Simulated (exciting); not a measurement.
# SrAs2O6: the O K edge from the Bethe–Salpeter equation

How far do the exchange and direct terms reshape the O K edge of SrAs2O6?

Main program and level: exciting sodium; X-ray absorption, core-level Bethe-Salpeter equation, exchange and statically screened direct term, Tamm-Dancoff, all-electron LAPW+lo LDA.

## 1. Set-up

Symmetry: P-31m, No. 162, trigonal system. Conventional cell: a = 4.879 Å, b = 4.879 Å, c = 5.451 Å, α = 90.00°, β = 90.00°, γ = 120.00°. Nearest to Sr lie 6 O at 2.52 Å. Nearest to As lie 6 O at 1.84 Å. Nearest to O lie 2 As at 1.84 Å and 1 Sr at 2.52 Å. Farther neighbours and most contacts between anions are not listed.

Coordinates:

```xyz
9
Lattice="4.8785 0.0000 0.0000 -2.4393 4.2249 0.0000 0.0000 0.0000 5.4511" Properties=species:S:1:pos:R:3 pbc="T T T"
Sr    0.0000    0.0000    0.0000
As    2.4393    1.4083    2.7255
As    0.0000    2.8166    2.7255
O     3.0073    0.0000    3.7645
O     1.8712    0.0000    1.6866
O     1.5037    2.6044    1.6866
O     0.9356    1.6205    3.7645
O    -0.9356    1.6205    1.6866
O    -1.5037    2.6044    3.7645
```

Differences between curves are given as r.m.s. difference over r.m.s. height.

## 2. The self-consistent potential

The species files are the program's own, with muffin-tin radii set in the input.

File input.xml:

```
<input>
  <title>SrAs2O6</title>
  <structure speciespath="." autormt="false" epslat="1.0e-5">
    <crystal>
      <basevect>9.2190370076 0.0000000000 0.0000000000</basevect>
      <basevect>-4.6095185038 7.9839202471 0.0000000000</basevect>
      <basevect>0.0000000000 0.0000000000 10.3010368865</basevect>
    </crystal>
    <species speciesfile="Sr.xml" rmt="2.151">
      <atom coord="0.0000000000 0.0000000000 0.0000000000"/>
    </species>
    <species speciesfile="As.xml" rmt="1.955">
      <atom coord="0.6666666667 0.3333333333 0.5000000000"/>
      <atom coord="0.3333333333 0.6666666667 0.5000000000"/>
    </species>
    <species speciesfile="O.xml" rmt="1.418">
      <atom coord="0.6164458800 0.0000000000 0.6905996400"/>
      <atom coord="0.3835541200 0.0000000000 0.3094003600"/>
      <atom coord="0.6164458800 0.6164458800 0.3094003600"/>
      <atom coord="0.3835541200 0.3835541200 0.6905996400"/>
      <atom coord="0.0000000000 0.3835541200 0.3094003600"/>
      <atom coord="0.0000000000 0.6164458800 0.6905996400"/>
    </species>
  </structure>
  <groundstate do="fromscratch" xctype="LDA_PW" ngridk="3 3 3" rgkmax="6.5" gmaxvr="14" nempty="8" swidth="0.001" maxscl="100" epsengy="1e-5"/>
</input>
```

Command:

```console
$ OMP_NUM_THREADS=1 mpirun -n 2 exciting
```

The program printed:

```text
EXCITING SODIUM started
********************************************************************************
* Ground-state run starting from atomic densities                              *
********************************************************************************
+ Starting initialization                                                      +
 Lattice vectors (cartesian) :
      9.2190370076      0.0000000000      0.0000000000
     -4.6095185038      7.9839202471      0.0000000000
      0.0000000000      0.0000000000     10.3010368865
 Reciprocal lattice vectors (cartesian) :
      0.6815446453      0.3934899844     -0.0000000000
      0.0000000000      0.7869799688      0.0000000000
      0.0000000000     -0.0000000000      0.6099565875
 Unit cell volume                           :     758.1980981568
 Brillouin zone volume                      :       0.3271575253
 Species :    1 (Sr)
     parameters loaded from                 :    Sr.xml
     name                                   :    strontium
     nuclear charge                         :     -38.00000000
     electronic charge                      :      38.00000000
     atomic mass                            :  159721.48900000
     muffin-tin radius                      :       2.15100000
     # of radial points in muffin-tin       :     400
     atomic positions (lattice) :
       1 :   0.00000000  0.00000000  0.00000000
 Species :    2 (As)
     parameters loaded from                 :    As.xml
     name                                   :    arsenic
     nuclear charge                         :     -33.00000000
     electronic charge                      :      33.00000000
     atomic mass                            :  136573.72190000
     muffin-tin radius                      :       1.95500000
     # of radial points in muffin-tin       :     350
     atomic positions (lattice) :
       1 :   0.66666667  0.33333333  0.50000000
       2 :   0.33333333  0.66666667  0.50000000
 Species :    3 (O)
     parameters loaded from                 :    O.xml
     name                                   :    oxygen
     nuclear charge                         :      -8.00000000
     electronic charge                      :       8.00000000
     atomic mass                            :   29165.12203000
     muffin-tin radius                      :       1.41800000
     # of radial points in muffin-tin       :     250
     atomic positions (lattice) :
       1 :   0.61644588  0.00000000  0.69059964
       2 :   0.38355412  0.00000000  0.30940036
       3 :   0.61644588  0.61644588  0.30940036
       4 :   0.38355412  0.38355412  0.69059964
       5 :   0.00000000  0.38355412  0.30940036
       6 :   0.00000000  0.61644588  0.69059964
 Total number of atoms per unit cell        :       9
 Spin treatment                             :    spin-unpolarised
 Number of Bravais lattice symmetries       :      24
 Number of crystal symmetries               :      12
 k-point grid                               :       3    3    3
 Total number of k-points                   :       7
 k-point set is reduced with crystal symmetries
 R^MT_min * |G+k|_max (rgkmax)              :       6.50000000
 Species with R^MT_min                      :       3 (O)
 Maximum |G+k| for APW functions            :       4.58392102
 Maximum |G| for potential and density      :      14.00000000
 G-vector grid sizes                        :      45    45    48
 Total number of G-vectors                  :   35115
 Maximum angular momentum used for
     APW functions                          :       8
     computing H and O matrix elements      :       8
     potential and density                  :       8
     inner part of muffin-tin               :       2
 Total nuclear charge                       :    -152.00000000
 Total electronic charge                    :     152.00000000
 Total core charge                          :      76.00000000
 Total valence charge                       :      76.00000000
 Number of empty states                     :       8
 Total number of valence states             :      47
 Maximum Hamiltonian size                   :    1299
 Maximum number of plane-waves              :    1239
 Total number of local-orbitals             :      60
 Exchange-correlation type                  :       3
     Perdew-Wang, Phys. Rev. B 45, 13244 (1992)
 Smearing scheme                            :    Gaussian
 Smearing width                             :       0.00100000
 Using multisecant Broyden potential mixing
+ Ending initialization                                                        +
********************************************************************************
* Groundstate module started                                                   *
********************************************************************************
 Output level for this task is set to normal
+ Self-consistent loop started                                                 +
 Density and potential initialised from atomic data
+ SCF iteration number :    1                                                  +
 Total energy                               :     -8133.43215421
 _______________________________________________________________
 Fermi energy                               :         0.15185384
 Kinetic energy                             :      8343.81341488
 Coulomb energy                             :    -16164.38081617
 Exchange energy                            :      -299.97895579
 Correlation energy                         :       -12.88579713
 DOS at Fermi energy (states/Ha/cell)       :         0.00000000
 Electron charges :
     core                                   :        76.00000000
     core leakage                           :         0.00503379
     valence                                :        76.00000000
     interstitial                           :        15.57145242
     charge in muffin-tin spheres :
                  atom     1    Sr          :        35.08874188
                  atom     2    As          :        29.72187734
                  atom     3    As          :        29.72187734
                  atom     4     O          :         6.98267517
                  atom     5     O          :         6.98267517
                  atom     6     O          :         6.98267517
                  atom     7     O          :         6.98267517
                  atom     8     O          :         6.98267517
                  atom     9     O          :         6.98267517
     total charge in muffin-tins            :       136.42854758
     total charge                           :       152.00000000
 Estimated fundamental gap                  :         0.19779252
        valence-band maximum at    2      0.3333  0.0000  0.0000
     conduction-band minimum at    1      0.0000  0.0000  0.0000
[... further iterations ...]
| Convergence targets achieved. Performing final SCF iteration                 +
 Total energy                               :     -8141.35860748
 _______________________________________________________________
 Fermi energy                               :         0.20231054
 Kinetic energy                             :      8333.08169912
 Coulomb energy                             :    -16162.56907165
 Exchange energy                            :      -299.02895577
 Correlation energy                         :       -12.84227919
 DOS at Fermi energy (states/Ha/cell)       :         0.00000000
 Electron charges :
     core                                   :        76.00000000
     core leakage                           :         0.00481570
     valence                                :        76.00000000
     interstitial                           :        16.89067543
     charge in muffin-tin spheres :
                  atom     1    Sr          :        35.14407994
                  atom     2    As          :        30.22228213
                  atom     3    As          :        30.22228213
                  atom     4     O          :         6.58678006
                  atom     5     O          :         6.58678006
                  atom     6     O          :         6.58678006
                  atom     7     O          :         6.58678006
                  atom     8     O          :         6.58678006
                  atom     9     O          :         6.58678006
     total charge in muffin-tins            :       135.10932457
     total charge                           :       152.00000000
 Estimated fundamental gap                  :         0.13268300
        valence-band maximum at    2      0.3333  0.0000  0.0000
     conduction-band minimum at    1      0.0000  0.0000  0.0000
+ Self-consistent loop stopped                                                 +
 STATE.OUT is written
********************************************************************************
* Groundstate module stopped                                                   *
********************************************************************************
 Total time spent (seconds)                 :       297.78
- CAUTION! Warnings have been written in file WARNING.OUT !                    -
| EXCITING SODIUM stopped                                                      =
```

Run time: 5 min. Hardware: 2 MPI ranks of Arm Neoverse V1, shared host.

The warnings file holds hints only, no warning.

The mesh shows a gap of 3.61 eV. Core levels (Dirac, from the valence top):

```csv
atom,level,energy (eV)
O,1s1/2,-500.1
```

## 3. A richer basis for the empty states

Each species file gets more local orbitals, built from u and its energy derivative at 0.15 Ha and u at 0.9 Ha.

input.xml is that of step 2.

File SPECIES.xml, added lines:

```
<lo l="L">  <!-- L = 0, 1, 2 -->
  <wf matchingOrder="0" trialEnergy="0.1500" searchE="false"/>
  <wf matchingOrder="1" trialEnergy="0.1500" searchE="false"/>
  <wf matchingOrder="0" trialEnergy="0.9000" searchE="false"/>
</lo>
```

Command:

```console
$ OMP_NUM_THREADS=1 mpirun -n 2 exciting
```

The program printed:

```text
EXCITING SODIUM started
********************************************************************************
* Ground-state run starting from atomic densities                              *
********************************************************************************
+ Starting initialization                                                      +
[... lattice and species ...]
 Spin treatment                             :    spin-unpolarised
 Number of Bravais lattice symmetries       :      24
[...]
+ Self-consistent loop stopped                                                 +
 STATE.OUT is written
********************************************************************************
* Groundstate module stopped                                                   *
********************************************************************************
 Total time spent (seconds)                 :       287.30
- CAUTION! Warnings have been written in file WARNING.OUT !                    -
| EXCITING SODIUM stopped                                                      =
[key lines of the parts left out:]
Total energy                               :     -8141.36420871
Fermi energy                               :         0.20297846
```

It took 4.8 min on 2 MPI ranks.

Against the first ground state the total energy moves by -17 meV an atom and the gap by 0.01 eV.

(Part 1 of 3 ends here.)

[Banner, clock and machine lines of the logs are left out without a mark of their own.]

[Logs are printed without paths, hosts, clocks, repeated set-up lines and the standing remarks that a program may print on its own settings, such as how far it seeks lower states.]

[Hosts, paths, dates, database ids (printed as entryN), source tags and the programs' standing remarks are cut or masked in the printed files.]
